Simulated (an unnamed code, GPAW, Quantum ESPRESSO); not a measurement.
# Sr2MgAl3: valence-band photoemission, part 6 of 8

Wanted: projected DOS of Sr2MgAl3, weighted into photoemission and X-ray emission spectra, at several levels of theory.

unnamed code, Quantum ESPRESSO 7.5 and GPAW 26.7.0; DFT, LDA, plane-wave PAW, default files, scalar-relativistic (the session's first sound run).

So far. Step 3 (With PBEsol): Of the bands kept, 5 cross the Fermi level on this path. Step 4 (The same cell in Quantum ESPRESSO): The run ends at a pressure of -6.62 GPa, with forces up to 0.16 eV/Å.

## 7. Quantum ESPRESSO: bands

Level of this step: DFT, LDA, plane waves, ultrasoft GBRV pseudopotentials, scalar-relativistic (Quantum ESPRESSO).

The bands are solved at chosen points on the fixed potential.

Contents of bands.in:

```
&control
  calculation = 'bands'
  prefix = 'pes'
  outdir = './tmp'
  pseudo_dir = './pp'
  verbosity = 'high'
/
&system
  ibrav = 0
  nat = 12
  ntyp = 3
  ecutwfc = 40.0
  ecutrho = 200.0
  occupations = 'smearing'
  nbnd = 67
  smearing = 'fd'
  degauss = 0.00367
/
&electrons
  conv_thr = 7.2e-08
  mixing_beta = 0.5
  electron_maxstep = 120
  diago_full_acc = .true.
/
ATOMIC_SPECIES
Sr 87.6200 sr_lda_v1.uspp.F.UPF
Al 26.9815 al_lda_v1.uspp.F.UPF
Mg 24.3050 mg_lda_v1.4.uspp.F.UPF
CELL_PARAMETERS angstrom
 6.369900000 0.000000000 0.000000000
 -3.184950000 5.516495220 0.000000000
 0.000000000 0.000000000 10.140000000
ATOMIC_POSITIONS crystal
Sr 0.666666667 0.333333333 0.940380000
Sr 0.333333333 0.666666667 0.440380000
Sr 0.666666667 0.333333333 0.559620000
Sr 0.333333333 0.666666667 0.059620000
Al 0.667200000 0.833600000 0.750000000
Al 0.833600000 0.166400000 0.250000000
Al 0.166400000 0.332800000 0.750000000
Al 0.332800000 0.166400000 0.250000000
Al 0.166400000 0.833600000 0.750000000
Al 0.833600000 0.667200000 0.250000000
Mg 0.000000000 0.000000000 0.500000000
Mg 0.000000000 0.000000000 0.000000000
K_POINTS crystal
93
 0.00000000 0.00000000 0.00000000 1
 0.05000000 0.00000000 0.00000000 1
 0.10000000 0.00000000 0.00000000 1
 0.15000000 0.00000000 0.00000000 1
 0.20000000 0.00000000 0.00000000 1
 0.25000000 0.00000000 0.00000000 1
 ! [... 85 more points ...]
 0.33333300 0.33333300 0.05000000 1
 0.33333300 0.33333300 0.00000000 1
```

On the command line:

```console
> OMP_NUM_THREADS=1 mpirun -n 4 pw.x -nk 4 -in bands.in > bands.out
```

Output:

```text
[banner, memory and clock lines left out]
Program PWSCF v.7.5 starts

          URL

     Atomic positions and unit cell read from directory:
     ./tmp/pes.save/

     Message from routine setup:
     using ibrav=0 with symmetry is DISCOURAGED, use correct ibrav instead

     G-vector sticks info

     bravais-lattice index     =            0
     lattice parameter (alat)  =      12.0374  a.u.
     unit-cell volume          =    2404.5312 (a.u.)^3
     number of atoms/cell      =           12
     number of atomic types    =            3
     number of electrons       =        78.00
     number of Kohn-Sham states=           67
     kinetic-energy cutoff     =      40.0000  Ry
     charge density cutoff     =     200.0000  Ry
     Exchange-correlation=  SLA  PZ   NOGX NOGC
                           (   1   1   0   0   0   0   0)

     celldm(1)=  12.037366  celldm(2)=   0.000000  celldm(3)=   0.000000
     celldm(4)=   0.000000  celldm(5)=   0.000000  celldm(6)=   0.000000

     crystal axes: (cart. coord. in units of alat)
               a(1) = (   1.000000   0.000000   0.000000 )
               a(2) = (  -0.500000   0.866025   0.000000 )
               a(3) = (   0.000000   0.000000   1.591862 )

     reciprocal axes: (cart. coord. in units 2 pi/alat)
               b(1) = (  1.000000  0.577350 -0.000000 )
               b(2) = (  0.000000  1.154701  0.000000 )
               b(3) = (  0.000000 -0.000000  0.628195 )

     PseudoPot. # 1 for Sr read from file:
     ./pp/sr_lda_v1.uspp.F.UPF
     Pseudo is Ultrasoft + core correction, Zval = 10.0
     Generated by new atomic code, or converted to UPF format
     Using radial grid of  883 points,  6 beta functions with:
                l(1) =   0
                l(2) =   0
                l(3) =   1
                l(4) =   1
                l(5) =   2
                l(6) =   2
     Q(r) pseudized with  6 coefficients,  rinner =    1.400   1.400   1.400
                                                       1.400   1.400

     PseudoPot. # 2 for Al read from file:
     ./pp/al_lda_v1.uspp.F.UPF
     Pseudo is Ultrasoft + core correction, Zval =  3.0
     Generated by new atomic code, or converted to UPF format
     Using radial grid of  893 points,  3 beta functions with:
                l(1) =   0
                l(2) =   1
                l(3) =   2
     Q(r) pseudized with  8 coefficients,  rinner =    0.900   0.900   0.900
                                                       0.900   0.900

     PseudoPot. # 3 for Mg read from file:
     ./pp/mg_lda_v1.4.uspp.F.UPF
     Pseudo is Ultrasoft, Zval = 10.0
     Generated by new atomic code, or converted to UPF format
     Using radial grid of  821 points,  7 beta functions with:
                l(1) =   0
                l(2) =   0
                l(3) =   0
                l(4) =   1
                l(5) =   1
                l(6) =   2
                l(7) =   2
     Q(r) pseudized with  8 coefficients,  rinner =    1.200   1.200   1.200
                                                       1.200   1.200

     atomic species   valence    mass     pseudopotential
     Sr               10.00    87.62000     Sr( 1.00)
     Al                3.00    26.98150     Al( 1.00)
     Mg               10.00    24.30500     Mg( 1.00)

     24 Sym. Ops., with inversion, found (12 have fractional translation)

                                    s                        frac. trans.

      isym =  1     identity

 cryst.   s( 1) = (     1          0          0      )
                  (     0          1          0      )
                  (     0          0          1      )

 cart.    s( 1) = (  1.0000000 -0.0000000  0.0000000 )
                  (  0.0000000  1.0000000  0.0000000 )
                  (  0.0000000  0.0000000  1.0000000 )

      isym =  2     180 deg rotation - cart. axis [0,0,1]

 cryst.   s( 2) = (    -1          0          0      )    f =(  0.0000000 )
                  (     0         -1          0      )       (  0.0000000 )
                  (     0          0          1      )       ( -0.5000000 )

 cart.    s( 2) = ( -1.0000000  0.0000000  0.0000000 )    f =( -0.0000000 )
                  (  0.0000000 -1.0000000  0.0000000 )       (  0.0000000 )
                  (  0.0000000  0.0000000  1.0000000 )       ( -0.7959309 )

      isym =  3     180 deg rotation - cart. axis [0,1,0]

 cryst.   s( 3) = (    -1          0          0      )    f =( -0.0000000 )
                  (     1          1          0      )       (  0.0000000 )
                  (     0          0         -1      )       (  0.5000000 )

 cart.    s( 3) = ( -1.0000000 -0.0000000  0.0000000 )    f =( -0.0000000 )
                  (  0.0000000  1.0000000  0.0000000 )       (  0.0000000 )
                  (  0.0000000  0.0000000 -1.0000000 )       (  0.7959309 )

      isym =  4     180 deg rotation - cart. axis [1,0,0]

 cryst.   s( 4) = (     1          0          0      )
                  (    -1         -1          0      )
                  (     0          0         -1      )

 cart.    s( 4) = (  1.0000000  0.0000000  0.0000000 )
                  (  0.0000000 -1.0000000  0.0000000 )
                  (  0.0000000  0.0000000 -1.0000000 )

      isym =  5      60 deg rotation - cryst. axis [0,0,1]

 cryst.   s( 5) = (     1          1          0      )    f =( -0.0000000 )
                  (    -1          0          0      )       (  0.0000000 )
                  (     0          0          1      )       ( -0.5000000 )

 cart.    s( 5) = (  0.5000000 -0.8660254  0.0000000 )    f =( -0.0000000 )
                  (  0.8660254  0.5000000  0.0000000 )       (  0.0000000 )
                  (  0.0000000  0.0000000  1.0000000 )       ( -0.7959309 )

      isym =  6      60 deg rotation - cryst. axis [0,0,-1]

 cryst.   s( 6) = (     0         -1          0      )    f =( -0.0000000 )
                  (     1          1          0      )       (  0.0000000 )
                  (     0          0          1      )       ( -0.5000000 )

 cart.    s( 6) = (  0.5000000  0.8660254  0.0000000 )    f =( -0.0000000 )
                  ( -0.8660254  0.5000000  0.0000000 )       (  0.0000000 )
                  (  0.0000000  0.0000000  1.0000000 )       ( -0.7959309 )

      isym =  7     120 deg rotation - cryst. axis [0,0,1]

 cryst.   s( 7) = (     0          1          0      )
                  (    -1         -1          0      )
                  (     0          0          1      )

 cart.    s( 7) = ( -0.5000000 -0.8660254  0.0000000 )
                  (  0.8660254 -0.5000000  0.0000000 )
                  (  0.0000000  0.0000000  1.0000000 )

      isym =  8     120 deg rotation - cryst. axis [0,0,-1]

[...]
k(   16) = (   0.4166665   0.4330124   0.0000000), wk =   0.0215054
[...]
cryst. coord.
[...]
k(   86) = (   0.3333330   0.3333330   0.3500000), wk =   0.0215054
        k(   87) = (   0.3333330   0.3333330   0.3000000), wk =   0.0215054
        k(   88) = (   0.3333330   0.3333330   0.2500000), wk =   0.0215054
        k(   89) = (   0.3333330   0.3333330   0.2000000), wk =   0.0215054
        k(   90) = (   0.3333330   0.3333330   0.1500000), wk =   0.0215054
        k(   91) = (   0.3333330   0.3333330   0.1000000), wk =   0.0215054
        k(   92) = (   0.3333330   0.3333330   0.0500000), wk =   0.0215054
        k(   93) = (   0.3333330   0.3333330   0.0000000), wk =   0.0215054

     Dense  grid:   114771 G-vectors     FFT dimensions: (  60,  60,  90)

     Smooth grid:    82193 G-vectors     FFT dimensions: (  50,  50,  80)

     Check: negative core charge=   -0.000001

     The potential is recalculated from file :
     ./tmp/pes.save/charge-density

     negative rho (up, down):  2.690E-01 0.000E+00
     Starting wfcs are   86 randomized atomic wfcs

     Band Structure Calculation
     Davidson diagonalization with overlap

     Computing kpt #:     1  of    24 on this pool

     Computing kpt #:     2  of    24 on this pool

     Computing kpt #:     3  of    24 on this pool

     Computing kpt #:     4  of    24 on this pool

     Computing kpt #:     5  of    24 on this pool

     Computing kpt #:     6  of    24 on this pool

     Computing kpt #:     7  of    24 on this pool

     Computing kpt #:     8  of    24 on this pool

     Computing kpt #:     9  of    24 on this pool

     Computing kpt #:    10  of    24 on this pool

     Computing kpt #:    11  of    24 on this pool

     Computing kpt #:    12  of    24 on this pool

     Computing kpt #:    13  of    24 on this pool

     Computing kpt #:    14  of    24 on this pool

     Computing kpt #:    15  of    24 on this pool

     Computing kpt #:    16  of    24 on this pool

     Computing kpt #:    17  of    24 on this pool

     Computing kpt #:    18  of    24 on this pool
     c_bands:  1 eigenvalues not converged

     Computing kpt #:    19  of    24 on this pool

     Computing kpt #:    20  of    24 on this pool

     Computing kpt #:    21  of    24 on this pool

     Computing kpt #:    22  of    24 on this pool
     c_bands:  1 eigenvalues not converged

     Computing kpt #:    23  of    24 on this pool

     Computing kpt #:    24  of    24 on this pool
     c_bands:  1 eigenvalues not converged

     ethr =  9.23E-11,  avg # of iterations = 63.8

     End of band structure calculation

          k = 0.0000 0.0000 0.0000 ( 10251 PWs)   bands (ev):

   -69.7365 -69.7365 -37.1722 -37.1722 -37.1722 -37.1722 -37.1597 -37.1596
   -30.2797 -30.2706 -30.2532 -30.2441 -12.4012 -12.4005 -12.4005 -12.3898
   -12.3822 -12.3822 -12.2502 -12.2473 -12.2373 -12.2373 -12.2196 -12.2196
    -1.6022  -0.9036   1.4114   2.3137   2.3137   2.7306   2.7306   2.7871
     3.1828   4.1633   4.1633   4.1845   4.4515   4.4515   4.7738   4.7738
     5.0931   6.1255   6.1255   6.2283   6.8088   7.0573   8.0694   8.0694
     8.1634   8.2285   8.2285   8.2538   8.2538   8.9319   8.9319   9.0317
     9.5555   9.6942   9.6942   9.9528  10.0928  10.0928  10.8154  10.8154
    11.2586  11.2586  11.2888

          k = 0.0500 0.0289 0.0000 ( 10239 PWs)   bands (ev):

   -69.7365 -69.7365 -37.1722 -37.1722 -37.1722 -37.1722 -37.1597 -37.1596
   -30.2795 -30.2704 -30.2534 -30.2442 -12.4080 -12.4010 -12.3930 -12.3902
   -12.3827 -12.3820 -12.2498 -12.2492 -12.2377 -12.2368 -12.2191 -12.2184
    -1.5901  -0.8946   1.4243   2.1498   2.3072   2.5527   2.7102   2.9524
     3.3459   4.1675   4.1917   4.2012   4.4339   4.4770   4.7315   4.7803
     5.1205   6.0903   6.1284   6.2726   6.8648   7.0725   8.0365   8.0664
     8.1542   8.1886   8.2187   8.2229   8.2333   8.9123   8.9657   9.1239
     9.5869   9.6165   9.6576  10.0208  10.0587  10.0949  10.8117  10.8192
    11.1545  11.1906  11.2859

          k = 0.1000 0.0577 0.0000 ( 10259 PWs)   bands (ev):

[...]
10.9207  10.9944  11.1741

          k = 0.1500 0.0866 0.0000 ( 10261 PWs)   bands (ev):

[...]
10.7859  10.8649  11.0375

          k = 0.2000 0.1155 0.0000 ( 10271 PWs)   bands (ev):

[...]
10.7684  10.9173  10.9366

          k = 0.2500 0.1443 0.0000 ( 10273 PWs)   bands (ev):

[...]
10.7512  10.8521  10.9573

          k = 0.3000 0.1732 0.0000 ( 10281 PWs)   bands (ev):

[...]
10.7365  10.7667  10.8153

          k = 0.3500 0.2021 0.0000 ( 10273 PWs)   bands (ev):

[...]
10.7218  10.7261  10.8561

          k = 0.4000 0.2309 0.0000 ( 10273 PWs)   bands (ev):

[...]
10.6612  10.7210  10.8298

          k = 0.4500 0.2598 0.0000 ( 10253 PWs)   bands (ev):

[...]
10.5001  10.6606  10.7200

          k = 0.5000 0.2887 0.0000 ( 10268 PWs)   bands (ev):

[...]
10.4258  10.5144  10.7203

          k = 0.4833 0.3175 0.0000 ( 10262 PWs)   bands (ev):

[...]
10.4349  10.5361  10.7474

          k = 0.4667 0.3464 0.0000 ( 10284 PWs)   bands (ev):

[...]
10.4604  10.5914  10.8156

          k = 0.4500 0.3753 0.0000 ( 10284 PWs)   bands (ev):

[...]
10.4989  10.6588  10.9007

          k = 0.4333 0.4041 0.0000 ( 10290 PWs)   bands (ev):

[...]
10.5479  10.6765  10.8561

          k = 0.4167 0.4330 0.0000 ( 10282 PWs)   bands (ev):

[...]
10.5108  10.6058  10.8415

[...]
10.7896  10.9901  11.0286

          k = 0.1000 0.1732 0.0000 ( 10244 PWs)   bands (ev):

[...]
10.7771  10.8978  10.9486

          k = 0.0667 0.1155 0.0000 ( 10258 PWs)   bands (ev):

[...]
10.8533  10.9317  11.0926

          k = 0.0333 0.0577 0.0000 ( 10239 PWs)   bands (ev):

[...]
11.1234  11.1694  11.2908

          k = 0.0000 0.0000 0.0000 ( 10251 PWs)   bands (ev):

[...]
11.2586  11.2586  11.2888

          k = 0.0000 0.0000 0.0314 ( 10215 PWs)   bands (ev):

[...]
11.2625  11.2625  11.2907

          k = 0.0000 0.0000 0.0628 ( 10227 PWs)   bands (ev):

[...]
11.2740  11.2740  11.2966

          k = 0.0000 0.0000 0.0942 ( 10233 PWs)   bands (ev):

   -69.7365 -69.7365 -37.1722 -37.1722 -37.1722 -37.1722 -37.1597 -37.1596
   -30.2793 -30.2713 -30.2525 -30.2445 -12.4003 -12.3996 -12.3996 -12.3901
   -12.3833 -12.3833 -12.2504 -12.2478 -12.2362 -12.2362 -12.2205 -12.2205
    -1.5739  -0.9585   1.5167   2.3314   2.3314   2.7002   2.7002   2.7914
     3.1768   3.8416   4.1770   4.1770   4.4300   4.4300   4.8469   4.8469
     5.4527   6.0374   6.0374   6.0906   6.9061   7.0590   8.0059   8.0059
     8.0359   8.0359   8.3349   8.5159   8.5159   8.7678   9.0819   9.0819
     9.6031   9.7150   9.7150  10.0523  10.0523  10.1553  10.7261  10.7261
    11.2925  11.2925  11.3064

          k = 0.0000 0.0000 0.1256 ( 10239 PWs)   bands (ev):

[... further rows ...]
```

Hardware: 4 MPI ranks of Arm Neoverse V2, shared host.

The electronic bands at the labelled points (eV, zero at the Fermi level; # counts the bands kept):

| point | #13 | #14 | #15 | #16 | #17 | #18 | #19 | #20 |
| --- | --- | --- | --- | --- | --- | --- | --- | --- |
| Γ | -1.01 | -1.01 | -0.69 | -0.69 | -0.37 | 0.67 | 0.67 | 0.77 |
| halfway | -0.60 | -0.55 | -0.38 | -0.36 | 0.04 | 0.06 | 0.74 | 1.47 |
| M | -0.39 | 0.22 | 0.41 | 0.81 | 0.90 | 0.96 | 1.04 | 1.16 |
| halfway | -0.09 | -0.04 | 0.26 | 0.41 | 0.57 | 0.78 | 0.90 | 1.06 |
| K | -0.48 | -0.37 | 0.16 | 0.16 | 0.37 | 0.37 | 0.47 | 1.23 |
| halfway | -0.97 | -0.69 | -0.01 | 0.08 | 0.08 | 0.23 | 0.65 | 1.73 |
| Γ | -1.01 | -1.01 | -0.69 | -0.69 | -0.37 | 0.67 | 0.67 | 0.77 |
| halfway | -1.06 | -1.06 | -0.49 | -0.49 | 0.34 | 0.44 | 0.44 | 0.52 |
| A | -1.17 | -1.17 | -0.05 | -0.05 | -0.05 | -0.05 | 0.49 | 0.49 |
| halfway | -0.61 | -0.61 | -0.28 | -0.28 | 0.14 | 0.14 | 1.07 | 1.07 |
| L | -0.07 | -0.07 | 0.59 | 0.59 | 0.80 | 0.80 | 1.49 | 1.49 |
| halfway | -0.41 | -0.41 | 0.32 | 0.32 | 0.61 | 0.61 | 1.47 | 1.47 |
| H | -0.33 | -0.33 | -0.28 | -0.28 | 0.28 | 0.28 | 1.77 | 1.77 |
| halfway | -0.54 | -0.54 | -0.12 | -0.12 | 0.24 | 0.24 | 1.18 | 1.18 |
| A | -1.17 | -1.17 | -0.05 | -0.05 | -0.05 | -0.05 | 0.49 | 0.49 |
| jump to L | -0.07 | -0.07 | 0.59 | 0.59 | 0.80 | 0.80 | 1.49 | 1.49 |
| halfway | -0.31 | 0.27 | 0.39 | 0.74 | 0.85 | 0.95 | 1.33 | 1.34 |
| M | -0.39 | 0.22 | 0.41 | 0.81 | 0.90 | 0.96 | 1.04 | 1.16 |
| jump to H | -0.33 | -0.33 | -0.28 | -0.28 | 0.28 | 0.28 | 1.77 | 1.77 |
| halfway | -0.34 | -0.33 | -0.33 | -0.26 | 0.42 | 0.42 | 1.13 | 1.47 |
| K | -0.48 | -0.37 | 0.16 | 0.16 | 0.37 | 0.37 | 0.47 | 1.23 |

Of the bands kept, 5 cross the Fermi level on this path.

(Part 6 of 8 ends here.)

[Logs are printed without paths, hosts, clocks, repeated set-up lines and the standing remarks that a program may print on its own settings, such as how far it seeks lower states.]

[Hosts, paths, dates, database ids (printed as entryN), source tags and the programs' standing remarks are cut or masked in the printed files.]

[Maps of the electrostatic potential energy from the unnamed code leave out the sawtooth potential of an applied field or a dipole correction, so their vacuum need not be flat; work functions include it.]

[Peak lists hold at most the 14 tallest peaks of each spectrum; further lines can be left out.]
